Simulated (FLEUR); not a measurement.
# Collinear magnetic orders of CeS with FLEUR, part 3 of 3

A self-consistent run ends on one state, which hangs on the start. Several orders of CeS are started in FLEUR and their energies compared.

FLEUR MaX-R8.1; PBE with U = 6 eV on Ce f; all-electron FLAPW, Dirac cores, scalar-relativistic bands.

So far, largest spin moment in the muffin-tin sphere (μB): step 2 (order 1, typed as ferro +) 1.01; step 3 (run 2 (antiferro q=(0,0,1/2) +-)) 1.03; step 4 (order 3, typed as antiferro q=(0,1/2,1/2) +-) 1.02.

## 5. An attempt with other settings

Level of this step: pbe96 with U = 6 eV on Ce f; all-electron FLAPW, Dirac cores, scalar-relativistic bands (FLEUR).

An input with a fault is tried, to see how the program answers.

inp.xml

```
<?xml version="1.0" encoding="UTF-8" standalone="no"?>
<fleurInput fleurInputVersion="0.39">
   <comment>
      CeS
   </comment>
   <calculationSetup>
      <cutoffs Kmax="3.6" Gmax="10.8" GmaxXC="10.8" numbands="0"/>
      <scfLoop itmax="50" minDistance="0.0001" maxIterBroyd="15" imix="Anderson" alpha="0.05" precondParam="0.0" spinf="2.0" sdNocoIR="T"/>
      <coreElectrons ctail="T" frcor="F" kcrel="0" coretail_lmax="0"/>
      <xcFunctional name="pbe96" relativisticCorrections="F"/>
      <magnetism jspins="2"/>
      <soc l_soc="F" theta="0.0" phi="0.0" spav="F"/>
      <expertModes spex="0" secvar="F"/>
      <geometryOptimization l_f="F" forcealpha="1.0" forcemix="BFGS" epsdisp="0.00001" epsforce="0.00001"/>
      <ldaU l_linMix="F" mixParam="0.05" spinf="1.0"/>
   </calculationSetup>
   <cell>
      <bzIntegration valenceElectrons="18.0" mode="hist" fermiSmearingEnergy="0.00183747">
         <kPointListSelection listName="default-1"/>
         <xi:include xmlns:xi="http://www.w3.org/2001/XInclude" href="kpts.xml"> </xi:include>
      </bzIntegration>
      <xi:include xmlns:xi="http://www.w3.org/2001/XInclude" href="sym.xml"> </xi:include>
      <bulkLattice scale="1.0">
         <bravaisMatrix>
            <row-1>    0.0000000000000000     5.4594187739693991     5.4594187739693991</row-1>
            <row-2>    5.4594187739693991     0.0000000000000000     5.4594187739693991</row-2>
            <row-3>    5.4594187739693991     5.4594187739693991     0.0000000000000000</row-3>
         </bravaisMatrix>
      </bulkLattice>
   </cell>
   <atomSpecies>
      <species name="Cerium (Ce1.000" element="Ce" atomicNumber="58">
         <mtSphere radius="2.8" gridPoints="925" logIncrement="0.014"/>
         <atomicCutoffs lmax="10" lnonsphr="8"/>
         <electronConfig flipSpins="F">
            <coreConfig>(1s1/2) (2s1/2) (2p1/2) (2p3/2) (3s1/2) (3p1/2) (3p3/2) (4s1/2) (3d3/2) (3d5/2) (4p1/2) (4p3/2) (4d3/2) (4d5/2)</coreConfig>
            <valenceConfig>(5s1/2) (5p1/2) (5p3/2) (6s1/2) (5d3/2) (5d5/2) (4f5/2) (4f7/2)</valenceConfig>
            <stateOccupation state="(5d3/2)" spinUp="0.2" spinDown="0.2"/>
            <stateOccupation state="(5d5/2)" spinUp="0.3" spinDown="0.3"/>
            <stateOccupation state="(4f5/2)" spinUp="0.4285714285714" spinDown="0.0"/>
            <stateOccupation state="(4f7/2)" spinUp="0.5714285714286" spinDown="0.0"/>
         </electronConfig>
         <energyParameters s="6" p="6" d="5" f="4"/>
         <ldaU l="3" U="6.0" J="0.0" l_amf="F"/>
         <lo type="SCLO" l="0" n="5" eDeriv="0"/>
         <lo type="SCLO" l="1" n="5" eDeriv="0"/>
      </species>
      <species name="Sulfur (S)" element="S" atomicNumber="16">
         <mtSphere radius="2.1" gridPoints="695" logIncrement="0.017"/>
         <atomicCutoffs lmax="8" lnonsphr="6"/>
         <electronConfig flipSpins="F">
            <coreConfig>(1s1/2) (2s1/2) (2p1/2) (2p3/2)</coreConfig>
            <valenceConfig>(3s1/2) (3p1/2) (3p3/2)</valenceConfig>
            <stateOccupation state="(3p1/2)" spinUp="0.666667" spinDown="0.666667"/>
            <stateOccupation state="(3p3/2)" spinUp="1.333333" spinDown="1.333333"/>
         </electronConfig>
         <energyParameters s="3" p="3" d="3" f="4"/>
      </species>
   </atomSpecies>
   <atomGroups>
      <atomGroup species="Cerium (Ce1.000">
         <relPos label="                   1">.0000000000 .0000000000 .0000000000</relPos>
         <force calculate="T" relaxXYZ="TTT"/>
      </atomGroup>
      <atomGroup species="Sulfur (S)">
         <relPos label="                   2">1.000/2.000 1.000/2.000 1.000/2.000</relPos>
         <force calculate="T" relaxXYZ="TTT"/>
      </atomGroup>
   </atomGroups>
   <output dos="F" band="F" slice="F">
      <bandDOS minEnergy="-.5*Htr" maxEnergy="0.5*Htr" sigma="0.015" storeEVData="T"/>
      <plotting iplot="0" polar="F">
         <plot TwoD="T" vec1="  1.0  0.0  0.0" vec2="  0.0  1.0  0.0" vec3="  0.0  0.0  1.0" zero="  0.0  0.0  0.0" file="plot"/>
      </plotting>
      <moessbauerParams electricFieldGradient="F" isomerShift="F" coreHyperfine="F" valenceHyperfine="F"/>
   </output>
</fleurInput>
```

crystal.txt

```
CeS
&input film=F cartesian=F /
0.00000000000  2.88900000000  2.88900000000
2.88900000000  0.00000000000  2.88900000000
2.88900000000  2.88900000000  0.00000000000
1.8897261246
1.0 1.0 1.0

2
58 0.00000000000  0.00000000000  0.00000000000 : 1.000
16 0.50000000000  0.50000000000  0.50000000000

&kpt div1=6 div2=6 div3=6 gamma=T /
```

Started as:

```sh
OMP_NUM_THREADS=1 inpgen -f crystal.txt > inpgen.log  # inp.xml is then edited as shown
OMP_NUM_THREADS=1 mpirun -n 4 fleur_MPI > fleur.log
```

Output:

```text
Welcome to FLEUR        (www.flapw.de)
      MaX-Release 8.1          (www.max-centre.eu)
inp.xml:10: Schemas validity error : Element 'xcFunctional', attribute 'name': [facet 'enumeration'] The value 'pbe96' is not an element of the set {'x-a', 'mjw', 'pz', 'bh', 'wign', 'hl', 'vwn', 'xal', 'l91', 'pw91', 'pbe', 'rpbe', 'Rpbe', 'wc', 'PBEs', 'pbe0', 'hse', 'vhse', 'lhse', 'hf', 'LibXC'}.
**************FLEUR-Error*****************
Error message: XML document cannot be validated against Schema.
Error occurred in subroutine: xml%ValidateDoc
Hint: If there are no details listed above this message use 'xmllint --xinclude --schema FleurInputSchema.xsd inp.xml'.
Error from PE:0/4
*****************************************

Memory (rank 0): 0.026 GB (peak 0.025 GB)
```

Run time: 2.5 s. Hardware: 4 MPI ranks of Arm Neoverse V2, shared host; peak memory 0.22 GiB.

The program refused the input before any cycle.

The program's message: “XML document cannot be validated against Schema.”

The fault in the input: an unknown functional.

The functional must be one that the program lists.

## 6. Ranking

Free energies are divided by the number of seeded atoms, so that cells of unlike size compare. Wavevectors q in the names are fractions of the primitive cell's reciprocal vectors.

Orders:

```csv
start,final state,typed order kept,energy over the lowest (meV a seeded atom),largest sphere moment (μB),net moment (μB a primitive cell),mesh matched,CPU time (s)
ferro +,ferromagnetic,yes,2.856,1.01,1.032,yes,31.27
"antiferro q=(0,0,1/2) +-",antiferromagnetic,yes,0,1.034,0,yes,206.2
"antiferro q=(0,1/2,1/2) +-",antiferromagnetic,yes,0.6965,1.024,0,yes,166.8
```

## 7. Spin–orbit coupling, moments along [001]

Spin–orbit coupling ties the spins to the lattice and lets orbital moments form.

A new self-consistent run of the start antiferro q=(0,0,1/2) +-, with the moments along z. Here n_mmp_mat seeds f states of whole m by Hund's three rules. The k list default-1 (kpts.xml, not shown) is a Γ-centred 6×6×3 mesh.

inp.xml

```
<?xml version="1.0" encoding="UTF-8" standalone="no"?>
<fleurInput fleurInputVersion="0.39">
   <comment>
      CeS
   </comment>
   <calculationSetup>
      <cutoffs Kmax="3.6" Gmax="10.8" GmaxXC="10.8" numbands="116"/>
      <scfLoop itmax="130" minDistance="0.0001" maxIterBroyd="15" imix="Anderson" alpha="0.05" precondParam="0.0" spinf="2.0" sdNocoIR="T"/>
      <coreElectrons ctail="T" frcor="F" kcrel="0" coretail_lmax="0"/>
      <xcFunctional name="pbe" relativisticCorrections="F"/>
      <magnetism jspins="2"/>
      <soc l_soc="T" theta="0.0" phi="0.0" spav="F"/>
      <expertModes spex="0" secvar="F"/>
      <geometryOptimization l_f="F" forcealpha="1.0" forcemix="BFGS" epsdisp="0.00001" epsforce="0.00001"/>
      <ldaU l_linMix="F" mixParam="0.05" spinf="1.0"/>
   </calculationSetup>
   <cell>
      <bzIntegration valenceElectrons="36.0" mode="hist" fermiSmearingEnergy="0.00183747">
         <kPointListSelection listName="default-1"/>
         <xi:include xmlns:xi="http://www.w3.org/2001/XInclude" href="kpts.xml"> </xi:include>
      </bzIntegration>
      <xi:include xmlns:xi="http://www.w3.org/2001/XInclude" href="sym.xml"> </xi:include>
      <bulkLattice scale="1.0">
         <bravaisMatrix>
            <row-1>    0.0000000000000000     5.4594187739693991     5.4594187739693991</row-1>
            <row-2>    5.4594187739693991     0.0000000000000000     5.4594187739693991</row-2>
            <row-3>   10.9188375479387982    10.9188375479387982     0.0000000000000000</row-3>
         </bravaisMatrix>
      </bulkLattice>
   </cell>
   <atomSpecies>
      <species name="Cerium (Ce1.000" element="Ce" atomicNumber="58">
         <mtSphere radius="2.8" gridPoints="925" logIncrement="0.014"/>
         <atomicCutoffs lmax="10" lnonsphr="8"/>
         <electronConfig flipSpins="F">
            <coreConfig>(1s1/2) (2s1/2) (2p1/2) (2p3/2) (3s1/2) (3p1/2) (3p3/2) (4s1/2) (3d3/2) (3d5/2) (4p1/2) (4p3/2) (4d3/2) (4d5/2)</coreConfig>
            <valenceConfig>(5s1/2) (5p1/2) (5p3/2) (6s1/2) (5d3/2) (5d5/2) (4f5/2) (4f7/2)</valenceConfig>
            <stateOccupation state="(5d3/2)" spinUp="0.2" spinDown="0.2"/>
            <stateOccupation state="(5d5/2)" spinUp="0.3" spinDown="0.3"/>
            <stateOccupation state="(4f5/2)" spinUp="0.4285714285714" spinDown="0.0"/>
            <stateOccupation state="(4f7/2)" spinUp="0.5714285714286" spinDown="0.0"/>
         </electronConfig>
         <energyParameters s="6" p="6" d="5" f="4"/>
         <ldaU l="3" U="6.0" J="0.0" l_amf="F"/>
         <lo type="SCLO" l="0" n="5" eDeriv="0"/>
         <lo type="SCLO" l="1" n="5" eDeriv="0"/>
      </species>
      <species name="Cerium (Ce-1.000" element="Ce" atomicNumber="58">
         <mtSphere radius="2.8" gridPoints="925" logIncrement="0.014"/>
         <atomicCutoffs lmax="10" lnonsphr="8"/>
         <electronConfig flipSpins="F">
            <coreConfig>(1s1/2) (2s1/2) (2p1/2) (2p3/2) (3s1/2) (3p1/2) (3p3/2) (4s1/2) (3d3/2) (3d5/2) (4p1/2) (4p3/2) (4d3/2) (4d5/2)</coreConfig>
            <valenceConfig>(5s1/2) (5p1/2) (5p3/2) (6s1/2) (5d3/2) (5d5/2) (4f5/2) (4f7/2)</valenceConfig>
            <stateOccupation state="(5d3/2)" spinUp="0.2" spinDown="0.2"/>
            <stateOccupation state="(5d5/2)" spinUp="0.3" spinDown="0.3"/>
            <stateOccupation state="(4f5/2)" spinUp="0.0" spinDown="0.4285714285714"/>
            <stateOccupation state="(4f7/2)" spinUp="0.0" spinDown="0.5714285714286"/>
         </electronConfig>
         <energyParameters s="6" p="6" d="5" f="4"/>
         <ldaU l="3" U="6.0" J="0.0" l_amf="F"/>
         <lo type="SCLO" l="0" n="5" eDeriv="0"/>
         <lo type="SCLO" l="1" n="5" eDeriv="0"/>
      </species>
      <species name="Sulfur (S)" element="S" atomicNumber="16">
         <mtSphere radius="2.1" gridPoints="695" logIncrement="0.017"/>
         <atomicCutoffs lmax="8" lnonsphr="6"/>
         <electronConfig flipSpins="F">
            <coreConfig>(1s1/2) (2s1/2) (2p1/2) (2p3/2)</coreConfig>
            <valenceConfig>(3s1/2) (3p1/2) (3p3/2)</valenceConfig>
            <stateOccupation state="(3p1/2)" spinUp="0.666667" spinDown="0.666667"/>
            <stateOccupation state="(3p3/2)" spinUp="1.333333" spinDown="1.333333"/>
         </electronConfig>
         <energyParameters s="3" p="3" d="3" f="4"/>
      </species>
   </atomSpecies>
   <atomGroups>
      <atomGroup species="Cerium (Ce1.000">
         <relPos label="                   1">.0000000000 .0000000000 .0000000000</relPos>
         <force calculate="T" relaxXYZ="TTT"/>
      </atomGroup>
      <atomGroup species="Cerium (Ce-1.000">
         <relPos label="                   2">.0000000000 .0000000000 1.000/2.000</relPos>
         <force calculate="T" relaxXYZ="TTT"/>
      </atomGroup>
      <atomGroup species="Sulfur (S)">
         <relPos label="                   3">1.000/2.000 1.000/2.000 1.000/4.000</relPos>
         <relPos label="                   4">1.000/2.000 1.000/2.000 -1.000/4.000</relPos>
         <force calculate="T" relaxXYZ="TTT"/>
      </atomGroup>
   </atomGroups>
   <output dos="F" band="F" slice="F">
      <bandDOS minEnergy="-.5*Htr" maxEnergy="0.5*Htr" sigma="0.015" storeEVData="T"/>
      <plotting iplot="0" polar="F">
         <plot TwoD="T" vec1="  1.0  0.0  0.0" vec2="  0.0  1.0  0.0" vec3="  0.0  0.0  1.0" zero="  0.0  0.0  0.0" file="plot"/>
      </plotting>
      <moessbauerParams electricFieldGradient="F" isomerShift="F" coreHyperfine="F" valenceHyperfine="F"/>
   </output>
</fleurInput>
```

crystal.txt

```
CeS
&input film=F cartesian=F /
0.00000000000  2.88900000000  2.88900000000
2.88900000000  0.00000000000  2.88900000000
5.77800000000  5.77800000000  0.00000000000
1.8897261246
1.0 1.0 1.0

4
58 0.00000000000  0.00000000000  0.00000000000 : 1.000
58 0.00000000000  0.00000000000  0.50000000000 : -1.000
16 0.50000000000  0.50000000000  0.25000000000
16 0.50000000000  0.50000000000  0.75000000000

&soc 0.0000000 0.0000000 /
&kpt div1=6 div2=6 div3=3 gamma=T /
```

Output:

```text
[banner, memory and clock lines left out]
Welcome to FLEUR        (www.flapw.de)
      MaX-Release 8.1          (www.max-centre.eu)

 ========== k-point set info ==========
 Selected k-point list: default-1
 k-point list type: mesh
 6 x 6 x 3
 Number of k points: 56

 [... set-up left out ...]
 Iteration:     1   Distance:      14.14423522 me/bohr^3
 Iteration:     2   Distance:      13.33833440 me/bohr^3
 Iteration:     3   Distance:       5.65278198 me/bohr^3
 Iteration:     4   Distance:       1.49959736 me/bohr^3
 Iteration:     5   Distance:       0.95858279 me/bohr^3
 Iteration:     6   Distance:       0.38931647 me/bohr^3
 Iteration:     7   Distance:       0.30010246 me/bohr^3
 Iteration:     8   Distance:       0.05962935 me/bohr^3
[... lines left out ...]
[... 110 iterations left out ...]
[... lines left out ...]
 Iteration:   125   Distance:       0.00147215 me/bohr^3
 Iteration:   126   Distance:       0.00142096 me/bohr^3
 Iteration:   127   Distance:       0.00144591 me/bohr^3
 Iteration:   128   Distance:       0.00135360 me/bohr^3
 Iteration:   129   Distance:       0.00105615 me/bohr^3
 Iteration:   130   Distance:       0.00092792 me/bohr^3

 ********************************************************************
 Run finished successfully
 Stop message:
   all done
 ********************************************************************

--- out.xml (last complete iteration) ---
<iteration numberForCurrentRun="  130" overallNumber="  130">
         [... left out ...]
         <bandgap value="-0.0000000007" units="eV"/>
         <sumValenceSingleParticleEnergies value="-3.2919469754" units="Htr"/>
         <FermiEnergy value="0.3938283838" units="Htr"/>
         [... left out ...]
         <magneticMomentsInMTSpheres units="muBohr">
            <globalMagMoment atomType="1" vec="0.00000   0.00000   1.00710"/>
            <globalMagMoment atomType="2" vec="0.00000   0.00000  -1.00711"/>
            <globalMagMoment atomType="3" vec="0.00000   0.00000   0.00000"/>
         </magneticMomentsInMTSpheres>
         <orbitalMomentsInMTSpheres units="muBohr">
            <globalMagMoment atomType="1" vec="-0.01307  -0.01307  -2.87466"/>
            <globalMagMoment atomType="2" vec="0.01307   0.01307   2.87466"/>
            <globalMagMoment atomType="3" vec="0.00000   0.00000   0.00000"/>
         </orbitalMomentsInMTSpheres>
         [... left out ...]
         <totalEnergy value="   -18529.3664192342" units="Htr">
            <sumOfEigenvalues value="   -11377.9196544674">
               <coreElectrons value="-11374.6277074920"/>
               <valenceElectrons value="-3.2919469754"/>
            </sumOfEigenvalues>
         [... left out ...]
            <freeEnergy value="-18529.3668114033"/>
            <extrapolationTo0K value="-18529.3666153188"/>
         </totalEnergy>
         [... left out ...]
         <ldaUDensityMatrixConvergence>
            <distance spin="1" distance="0.000069"/>
            <distance spin="2" distance="0.000069"/>
         </ldaUDensityMatrixConvergence>
         <densityConvergence units="me/bohr^3">
            <chargeDensity spin="1" distance="0.0005777352"/>
            <chargeDensity spin="2" distance="0.0005698948"/>
            <overallChargeDensity distance="0.0009279197"/>
            <spinDensity distance="0.0006753377"/>
         </densityConvergence>
      </iteration>
```

Wall time 24 min (4 MPI ranks); peak memory 0.8 GiB.

The run stopped without converging, so none of its numbers is a property of the system.

After 130 cycles the density distance stands at 9.3e-4 me/bohr³, above the threshold of 0.0001.

## 8. Outcome

| Quantity | Value |
| --- | --- |
| lowest state found | antiferromagnetic (typed antiferro q=(0,0,1/2) +-) |
| largest site spin moment | 1.03 μB |
| next finished state | antiferromagnetic, 0.697 meV a seeded atom higher |

In words: The lowest state found is antiferromagnetic, reached from the start antiferro q=(0,0,1/2) +-, with moments up to 1.03 μB. The two lowest states lie so close that the mesh, the functional or spin–orbit coupling could swap them. The self-consistent run with spin–orbit coupling gave no result. This is the lowest of 3 finished starts, no proof of the ground state. Open f shells have many stationary orbital fillings, so the state need not be the lowest, and spin-only moments miss the orbital part.

[Logs and program files are shortened in this print: banners, set-up blocks, solver, clock and traceback lines can be left out without a mark of their own.]

[Logs are printed without paths, hosts, clocks, repeated set-up lines and the standing remarks that a program may print on its own settings, such as how far it seeks lower states.]

[Hosts, paths, dates, database ids (printed as entryN), source tags and the programs' standing remarks are cut or masked in the printed files.]

[Where a cell is said to come from a database of computed structures, the database is the Materials Project.]
